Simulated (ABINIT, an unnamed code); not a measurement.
# SnS2 (P-3m1): changed settings of a GW run in ABINIT

What do changed inputs do to GW on SnS2 (P-3m1)?

Main program and level: ABINIT 10.8.3; PBE and many-body steps on it, plane waves.

### 1. Set-up

The structure is trigonal, space group P-3m1 (No. 164). Conventional cell: a = 3.646 Å, b = 3.646 Å, c = 5.893 Å, α = 90.00°, β = 90.00°, γ = 120.00°. Nearest to Sn lie 6 S at 2.58 Å. Nearest to S lie 3 Sn at 2.58 Å. Farther neighbours and most contacts between anions are not listed.

 The runs that relaxed it are not among those shown.

### 2. Screening, 3×3×2 mesh, 194 bands, screening to 176.9 eV

This step: ABINIT 10.8.3; RPA screening on PBE, plane waves, norm-conserving pseudopotentials.

The RPA dielectric matrix is built and inverted for each q.

Input file run.abi:

```
acell 3*1.0 Angstrom
rprim 
  3.645599877581 0.000000028408 0.000000000000
  -1.822799963392 3.157182091815 0.000000000000
  0.000000000000 0.000000000000 5.893400000000
ntypat 2
znucl 50 16
natom 3
typat 1 2 2
xred 
  -0.000000000000 0.000000000000 0.000000000000
  0.333333333333 0.666666666667 0.252241545298
  0.666666666667 0.333333333333 0.747758454702
pp_dirpath "pseudos"
pseudos "Sn.upf, S.upf"
ecut 38
ngkpt 3 3 2
nshiftk 1
shiftk 0 0 0
kptopt 1
chksymbreak 0
istwfk *1
occopt 1
irdwfk 1
optdriver 3
nband 194
ecuteps 6.5
inclvkb 2
awtr 1
symchi 1
indata_prefix "in"
outdata_prefix "out"
tmpdata_prefix "tmp"
```

Launch:

```
$ OMP_NUM_THREADS=1 mpirun -n 8 abinit run.abi > log
```

The program printed:

```text
.Version 10.8.3 of ABINIT. v10.8.2 released Aug 2026.

 Symmetries : space group P-3 m 1 (#164); Bravais hP (primitive hexag.)
[... echo of the input left out ...]
== DATASET  1 ==================================================================
-   mpi_nproc: 8, omp_nthreads: 1 (-1 if OMP is not activated)

--- !DatasetInfo
iteration_state: {dtset: 1, }
dimensions: {natom: 3, nkpt: 6, mband: 194, nsppol: 1, nspinor: 1, nspden: 1, mpw: 5179, }
cutoff_energies: {ecut:  38.0, pawecutdg:  -1.0, }
electrons: {nelect:   3.40000000E+01, charge:   0.00000000E+00, occopt:   1.00000000E+00, tsmear:   1.00000000E-02, }

 SCREENING: Calculation of the susceptibility and dielectric matrices

 Based on a program developped by R.W. Godby, V. Olevano, G. Onida, and L. Reining.
 Incorporated in ABINIT by V. Olevano, G.-M. Rignanese, and M. Torrent.
.Using double precision arithmetic ; gwpc =  8

[... cell and pseudopotentials left out ...]
--------------------------------------------------------------------------------

 ==== K-mesh for the wavefunctions ====
 Number of points in the irreducible wedge :     6
[... list of points left out ...]
 Together with 12 symmetry operations and time-reversal symmetry
 yields    18 points in the full Brillouin Zone.

 ==== Q-mesh for the screening function ====
 Number of points in the irreducible wedge :     6
[... list of points left out ...]
 Together with 12 symmetry operations and time-reversal symmetry
 yields    18 points in the full Brillouin Zone.

 setmesh: FFT mesh size selected  =    24x   24x   45
          total number of points  =        25920

 vcoul_init : cutoff-mode = AUXILIARY_FUNCTION
 q-points for optical limit:   1
     1)      0.000010    0.000020    0.000030

- screening: taking advantage of time-reversal symmetry
- Maximum band index for partially occupied states nbvw = 17
- Remaining bands to be divided among processors   nbcw = 177
- Number of bands treated by each node ~22

 Number of electrons calculated from density =   34.0000; Expected =   34.0000
 average of density, n =  0.074276
 r_s =    1.4758
 omega_plasma =   26.2893 [eV]

 calculating chi0 at frequencies [eV] :
  1    0.000000E+00    0.000000E+00
  2    0.000000E+00    2.628933E+01

--------------------------------------------------------------------------------
  q-point number  1        q = ( 0.000000, 0.000000, 0.000000) [r.l.u.]
--------------------------------------------------------------------------------
[... chi0 elements left out ...]
 For q-point:  0.000010 0.000020 0.000030
  dielectric constant =  11.3893
  dielectric constant without local fields =  13.2616

  Average fulfillment of the sum rule on Im[epsilon] for q-point    1 :     75.04  [%]
[... wings left out ...]
  q-point number  2        q = ( 0.333333, 0.000000, 0.000000) [r.l.u.]
--------------------------------------------------------------------------------
[... chi0 elements left out ...]
  Average fulfillment of the sum rule on Im[epsilon] for q-point    2 :     78.69  [%]

 [... 4 further q-points ...]
```

Elapsed: 29 s, on 8 MPI ranks of Intel Xeon 6975P-C (Granite Rapids), shared host; peak memory 1.6 GiB.

This step gave:

* ε∞ with local fields, on this mesh, along the program's q direction: 11.39
* the same without local fields: 13.26
* plasma frequency: 26.29 eV
* plane waves in the screening matrix: 373

Local fields lower ε∞ by 14 %. On a Γ-centred mesh this coarse the value itself is usually too large, while a short band sum pulls it down.

### 3. Base

The self-energy is evaluated for the states that the input lists, and the levels follow from it, in one-shot runs by the linearised quasiparticle equation.

This step: G0W0 on PBE, plane waves, norm-conserving pseudopotentials.

Changes to run.abi since step 2:

```diff
@@ -24,8 +24,17 @@
 irdwfk 1
-optdriver 3
+optdriver 4
 nband 194
+gwcalctyp 0
+ecutsigx 38
+symsigma 1
+nkptgw 2
+kptgw 
+  0.0000000000 0.0000000000 0.0000000000
+  0.3333333333 0.0000000000 0.5000000000
+bdgw 
+  15 19
+  16 19
 ecuteps 6.5
-inclvkb 2
-awtr 1
-symchi 1
+irdscr 1
+ppmodel 1
 indata_prefix "in"
```

The program printed:

```text
.Version 10.8.3 of ABINIT. v10.8.2 released Aug 2026.

 Symmetries : space group P-3 m 1 (#164); Bravais hP (primitive hexag.)
[... echo of the input left out ...]
== DATASET  1 ==================================================================
-   mpi_nproc: 8, omp_nthreads: 1 (-1 if OMP is not activated)

--- !DatasetInfo
iteration_state: {dtset: 1, }
dimensions: {natom: 3, nkpt: 6, mband: 194, nsppol: 1, nspinor: 1, nspden: 1, mpw: 5179, }
cutoff_energies: {ecut:  38.0, pawecutdg:  -1.0, }
electrons: {nelect:   3.40000000E+01, charge:   0.00000000E+00, occopt:   1.00000000E+00, tsmear:   1.00000000E-02, }

 SIGMA: Calculation of the GW corrections

 Based on a program developped by R.W. Godby, V. Olevano, G. Onida, and L. Reining.
 Incorporated in ABINIT by V. Olevano, G.-M. Rignanese, and M. Torrent.
.Using double precision arithmetic ; gwpc =  8

[... cell and pseudopotentials left out ...]
--------------------------------------------------------------------------------

 ==== K-mesh for the wavefunctions ====
 Number of points in the irreducible wedge :     6
[... list of points left out ...]
 Together with 12 symmetry operations and time-reversal symmetry
 yields    18 points in the full Brillouin Zone.

 ==== Q-mesh for screening function ====
 Number of points in the irreducible wedge :     6
[... list of points left out ...]
 Together with 12 symmetry operations and time-reversal symmetry
 yields    18 points in the full Brillouin Zone.

 vcoul_init : cutoff-mode = AUXILIARY_FUNCTION
 q-points for optical limit:   1
     1)      0.000010    0.000020    0.000030
 setmesh: FFT mesh size selected  =    36x   36x   64
          total number of points  =        82944

 Number of electrons calculated from density =   34.0000; Expected =   34.0000
 average of density, n =  0.074276
 r_s =    1.4758
 omega_plasma =   26.2893 [eV]

 === KS Band Gaps ===
  >>>> For spin  1
   Minimum direct gap =   1.9251 [eV], located at k-point      :   0.0000  0.0000  0.0000
   Fundamental gap    =   1.8758 [eV], Top of valence bands at :   0.0000  0.0000  0.0000
                                       Bottom of conduction at :   0.3333  0.0000  0.5000
 SIGMA fundamental parameters:
 PLASMON POLE MODEL  1
 number of plane-waves for SigmaX                 5179
 number of plane-waves for SigmaC and W            373
 number of plane-waves for wavefunctions          5179
 number of bands                                   194
 number of independent spin polarizations            1
 number of spinorial components                      1
 number of k-points in IBZ                           6
 number of q-points in IBZ                           6
 number of symmetry operations                      12
 number of k-points in BZ                           18
 number of q-points in BZ                           18
 number of frequencies for dSigma/dE                 9
 frequency step for dSigma/dE [eV]                0.25
 number of omega for Sigma on real axis              0
 max omega for Sigma on real axis  [eV]           0.00
 zcut for avoiding poles [eV]                     0.10

 EPSILON^-1 parameters (SCR file):
 dimension of the eps^-1 matrix on file            373
 dimension of the eps^-1 matrix used               373
 number of plane-waves for wavefunctions          5179
 number of bands                                   194
 number of q-points in IBZ                           6
 number of frequencies                               2
 number of real frequencies                          1
 number of imag frequencies                          1

 matrix elements of self-energy operator (all in [eV])

 Perturbative Calculation

--- !SelfEnergy_ee
iteration_state: {dtset: 1, }
kpoint     : [   0.000,    0.000,    0.000, ]
spin       : 1
KS_gap     :    1.925
QP_gap     :    2.834
Delta_QP_KS:    0.909
data: !SigmaeeData |
     Band     E0 <VxcDFT>   SigX SigC(E0)      Z dSigC/dE  Sig(E)    E-E0       E
       15   4.422 -13.639 -16.287   1.964   0.768  -0.302 -14.164  -0.525   3.897
       16   4.422 -13.639 -16.287   1.964   0.768  -0.302 -14.164  -0.525   3.897
       17   4.746 -13.501 -16.067   1.847   0.771  -0.298 -14.056  -0.555   4.192
       18   6.671 -13.073  -8.875  -3.752   0.795  -0.257 -12.718   0.355   7.026
       19   8.465 -10.906  -6.206  -4.339   0.807  -0.240 -10.614   0.291   8.756

--- !SelfEnergy_ee
iteration_state: {dtset: 1, }
kpoint     : [   0.333,    0.000,    0.500, ]
spin       : 1
KS_gap     :    2.378
QP_gap     :    3.262
Delta_QP_KS:    0.884
data: !SigmaeeData |
     Band     E0 <VxcDFT>   SigX SigC(E0)      Z dSigC/dE  Sig(E)    E-E0       E
       16   3.697 -12.715 -15.587   2.083   0.772  -0.296 -13.323  -0.608   3.089
       17   4.244 -13.340 -16.039   1.982   0.768  -0.303 -13.890  -0.550   3.694
       18   6.622 -12.867  -8.977  -3.470   0.793  -0.260 -12.533   0.334   6.956
       19   9.731 -11.008  -6.283  -4.390   0.801  -0.248 -10.740   0.269  10.000

== END DATASET(S) ==============================================================
================================================================================

 -outvars: echo values of variables after computation  --------
           etotal      0.0000000000E+00
            nband         194
             nkpt           6
          spgroup         164
 [... the other variables as echoed above ...]

 Calculation completed.
```

The job ended after 13 s (8 MPI ranks; peak memory 1.6 GiB; 1.7 min of CPU time).

This step gave:

```yaml
g0w0_gap_on_the_points_computed: 2.764 eV
starting_gap_on_the_mesh: 1.876 eV
k_of_the_valence_top: 0, 0, 0
k_of_the_conduction_bottom: 0.3333, 0, 0.5
z_at_the_valence_top: 0.771
z_at_the_conduction_bottom: 0.793
least_direct_g0w0_gap_on_the_computed_points: 2.834 eV
```

The gap on the mesh goes from 1.88 eV to 2.76 eV, a correction of +0.89 eV.

### 4. Broadening of the poles

Changes to run.abi since step 3:

```diff
@@ -39,2 +39,3 @@
 ppmodel 1
+zcut 0.01 eV
 indata_prefix "in"
```

The program printed:

```text
.Version 10.8.3 of ABINIT. v10.8.2 released Aug 2026.

 Symmetries : space group P-3 m 1 (#164); Bravais hP (primitive hexag.)
[... echo of the input left out ...]
== DATASET  1 ==================================================================
-   mpi_nproc: 8, omp_nthreads: 1 (-1 if OMP is not activated)

--- !DatasetInfo
iteration_state: {dtset: 1, }
dimensions: {natom: 3, nkpt: 6, mband: 194, nsppol: 1, nspinor: 1, nspden: 1, mpw: 5179, }
cutoff_energies: {ecut:  38.0, pawecutdg:  -1.0, }
electrons: {nelect:   3.40000000E+01, charge:   0.00000000E+00, occopt:   1.00000000E+00, tsmear:   1.00000000E-02, }

 SIGMA: Calculation of the GW corrections

 Based on a program developped by R.W. Godby, V. Olevano, G. Onida, and L. Reining.
 Incorporated in ABINIT by V. Olevano, G.-M. Rignanese, and M. Torrent.
.Using double precision arithmetic ; gwpc =  8

[... cell and pseudopotentials left out ...]
--------------------------------------------------------------------------------

 ==== K-mesh for the wavefunctions ====
 Number of points in the irreducible wedge :     6
[... list of points left out ...]
 Together with 12 symmetry operations and time-reversal symmetry
 yields    18 points in the full Brillouin Zone.

 ==== Q-mesh for screening function ====
 Number of points in the irreducible wedge :     6
[... list of points left out ...]
 Together with 12 symmetry operations and time-reversal symmetry
 yields    18 points in the full Brillouin Zone.

 vcoul_init : cutoff-mode = AUXILIARY_FUNCTION
 q-points for optical limit:   1
     1)      0.000010    0.000020    0.000030
 setmesh: FFT mesh size selected  =    36x   36x   64
          total number of points  =        82944

 Number of electrons calculated from density =   34.0000; Expected =   34.0000
[...]
number of omega for Sigma on real axis              0
 max omega for Sigma on real axis  [eV]           0.00
 zcut for avoiding poles [eV]                     0.01

 EPSILON^-1 parameters (SCR file):
 dimension of the eps^-1 matrix on file            373
 dimension of the eps^-1 matrix used               373
 number of plane-waves for wavefunctions          5179
 number of bands                                   194
 number of q-points in IBZ                           6
 number of frequencies                               2
 number of real frequencies                          1
 number of imag frequencies                          1

 matrix elements of self-energy operator (all in [eV])

 Perturbative Calculation

--- !SelfEnergy_ee
iteration_state: {dtset: 1, }
kpoint     : [   0.000,    0.000,    0.000, ]
spin       : 1
KS_gap     :    1.925
QP_gap     :    2.834
Delta_QP_KS:    0.909
data: !SigmaeeData |
     Band     E0 <VxcDFT>   SigX SigC(E0)      Z dSigC/dE  Sig(E)    E-E0       E
       15   4.422 -13.639 -16.287   1.964   0.768  -0.303 -14.164  -0.525   3.898
       16   4.422 -13.639 -16.287   1.964   0.768  -0.303 -14.164  -0.525   3.898
       17   4.746 -13.501 -16.067   1.847   0.771  -0.298 -14.056  -0.555   4.192
[...]
--- !SelfEnergy_ee
iteration_state: {dtset: 1, }
kpoint     : [   0.333,    0.000,    0.500, ]
spin       : 1
KS_gap     :    2.378
QP_gap     :    3.261
Delta_QP_KS:    0.883
data: !SigmaeeData |
     Band     E0 <VxcDFT>   SigX SigC(E0)      Z dSigC/dE  Sig(E)    E-E0       E
[...]
18   6.622 -12.867  -8.977  -3.470   0.793  -0.260 -12.533   0.334   6.956
       19   9.731 -11.008  -6.283  -4.377   0.802  -0.247 -10.729   0.279  10.011

== END DATASET(S) ==============================================================
================================================================================

 -outvars: echo values of variables after computation  --------
           etotal      0.0000000000E+00
            nband         194
             nkpt           6
          spgroup         164
 [... the other variables as echoed above ...]

 Calculation completed.
```

The job ended after 16 s (8 MPI ranks; peak memory 1.6 GiB).

This step gave:

* G0W0 gap on the points computed: 2.764 eV
* starting gap on the mesh: 1.876 eV
* k of the valence top: 0, 0, 0
* k of the conduction bottom: 0.3333, 0, 0.5
* Z at the valence top: 0.771
* Z at the conduction bottom: 0.793
* least direct G0W0 gap on the computed points: 2.834 eV

Against G0W0 in ABINIT (3×3×2 mesh, 194 bands, screening to 176.9 eV, Godby-Needs plasmon pole), the gap moves by +0.000 eV.

### 5. More bands than the file holds

Changes to run.abi since step 4:

```diff
@@ -25,3 +25,3 @@
 optdriver 4
-nband 194
+nband 1356
 gwcalctyp 0
@@ -39,3 +39,2 @@
 ppmodel 1
-zcut 0.01 eV
 indata_prefix "in"
```

The program printed:

```text
.Version 10.8.3 of ABINIT. v10.8.2 released Aug 2026.

 Symmetries : space group P-3 m 1 (#164); Bravais hP (primitive hexag.)
================================================================================
 Values of the parameters that define the memory need of the present run
     intxc =       0    ionmov =       0      iscf =       7    lmnmax =       6
     lnmax =       6     mgfft =      64  mpssoang =       3    mqgrid =    3091
     natom =       3  nloc_mem =       1    nspden =       1   nspinor =       1
    nsppol =       1      nsym =      12    n1xccc =    2501    ntypat =       2
    occopt =       1   xclevel =       2
-    mband =        1356        mffmem =           1         mkmem =           1
       mpw =        5179          nfft =      102400          nkpt =           6
================================================================================
  Rough estimation (10% accuracy) of disk space for files :
================================================================================

--------------------------------------------------------------------------------
------------- Echo of variables that govern the present computation ------------
--------------------------------------------------------------------------------
 -outvars: echo values of preprocessed input variables --------
            acell      1.8897261259E+00  1.8897261259E+00  1.8897261259E+00 Bohr

             bdgw          15      19      16      19
      chksymbreak           0
             ecut      3.80000000E+01 Hartree
          ecuteps      6.50000000E+00 Hartree
         ecutsigx      3.80000000E+01 Hartree
          ecutwfn      3.80000000E+01 Hartree
-          fftalg         312
           irdscr           1
           irdwfk           1

[...]
SIGMA: Calculation of the GW corrections

 Based on a program developped by R.W. Godby, V. Olevano, G. Onida, and L. Reining.
 Incorporated in ABINIT by V. Olevano, G.-M. Rignanese, and M. Torrent.
.Using double precision arithmetic ; gwpc =  8

 Real(R)+Recip(G) space primitive vectors, cartesian coordinates (Bohr,Bohr^-1):
 R(1)=  6.8891853  0.0000001  0.0000000  G(1)=  0.1451550  0.0838053  0.0000000
 R(2)= -3.4445927  5.9662095  0.0000000  G(2)= -0.0000000  0.1676106  0.0000000
 R(3)=  0.0000000  0.0000000 11.1369120  G(3)=  0.0000000  0.0000000  0.0897915
 Unit cell volume ucvol=  4.5775295E+02 bohr^3
 Angles (23,13,12)=  9.00000000E+01  9.00000000E+01  1.20000000E+02 degrees

--- Pseudopotential description ------------------------------------------------
- Sn Generated using ONCVPSP code by D. R. Hamann
- 50.00000  22.00000  171031                  znucl, zion, pspdat
12 -101130 2 -1 1628                          pspcod,pspxc,lmax,lloc,mmax
     nproj     2     2     2
  pspatm : epsatm=   27.31087254
         --- l  ekb(1:nproj) -->
[...]
pspatm: atomic psp has been read  and splines computed

- S Generated using ONCVPSP code by D. R. Hamann
- 16.00000   6.00000  220131                  znucl, zion, pspdat
12 -101130 2 -1 1148                          pspcod,pspxc,lmax,lloc,mmax
     nproj     2     2     2
  pspatm : epsatm=    9.04179067
         --- l  ekb(1:nproj) -->
[...]
1    3.022426    0.737017
             2   -5.033160   -1.531047
 pspatm: atomic psp has been read  and splines computed

   1.54341143E+03                                ecore*ucvol(ha*bohr**3)
--------------------------------------------------------------------------------

--- !ERROR
message: |
    Number of bands stored WFK file is less than required.
    WFK mband: 460, self-energy nband: 1356

--- !ERROR
message: |
    Number of bands stored WFK file is less than required.
    WFK mband: 460, self-energy nband: 1356

--- from the log ---
Number of bands stored WFK file is less than required.
    WFK mband: 460, self-energy nband: 1356
```

Run time: 2.4 s. Hardware: 8 MPI ranks; peak memory 0.05 GiB.

The run stopped with an error after 2.4 s.

The program's words: Number of bands stored WFK file is less than required. WFK mband: 460, self-energy nband: 1356

The fault put into this input: more bands than the file holds.

### 6. The runs together

Times are wall times on 8 MPI ranks of Intel Xeon 6975P-C (Granite Rapids), shared host, good to a factor of about two. A run's time includes the screening step that it read.

| run | mesh | bands | screening cutoff (eV) | DFT gap (eV) | gap on the mesh (eV) | direct (eV) | ε∞ used | time |
| --- | --- | --- | --- | --- | --- | --- | --- | --- |
| base | 3×3×2 | 194 | 176.9 | 1.876 | 2.764 | 2.834 | 11.39 | 42 s |
| broadening of the poles | 3×3×2 | 194 | 176.9 | 1.876 | 2.764 | 2.834 | 11.39 | 45 s |

### 7. What came out

```yaml
base: 2.764 eV
broadening_of_the_poles: 2.764 eV
known_limits: not at the basis limit; no spin-orbit coupling; coarse k mesh
```

Broadening of the poles: no change against base (keys changed: zcut). Bands and cutoff are finite, so the gap is not at the basis limit. The miss can reach some tenths of an eV and take either sign; the mesh is an error of its own. In the G0W0 runs levels were corrected at 2 k points alone, so a gap called «on the mesh» is the least over those, and an edge elsewhere would be missed. A denser mesh or path gives a starting gap of 1.38 eV: the GW mesh misses a band edge, so its gaps are not the fundamental one. The 3×3×2 mesh is coarse for this cell, which bears on the long-range parts of exchange and screening. The many-body steps are scalar-relativistic: spin-orbit coupling is not in them.

[Paths, hosts, dates, memory and timing lines, banners, echoed tables and standing remarks are left out of the program output.]

[Logs are printed without paths, hosts, clocks, repeated set-up lines and the standing remarks that a program may print on its own settings, such as how far it seeks lower states.]

[Runs of the session that timed out or met a known fault of the program may be left out.]

[Hosts, paths, dates, database ids (printed as entryN), source tags and the programs' standing remarks are cut or masked in the printed files.]

[G0W0 gaps are taken among the corrected bands and points alone; a level outside them can change the order at an edge.]

[Where the unnamed code stands beside ABINIT at settings called matched, ABINIT's density can come from a denser mesh and the files from another edition; pairs whose starting gaps differed by over 0.03 eV were left out, so agreement reads better than it is.]
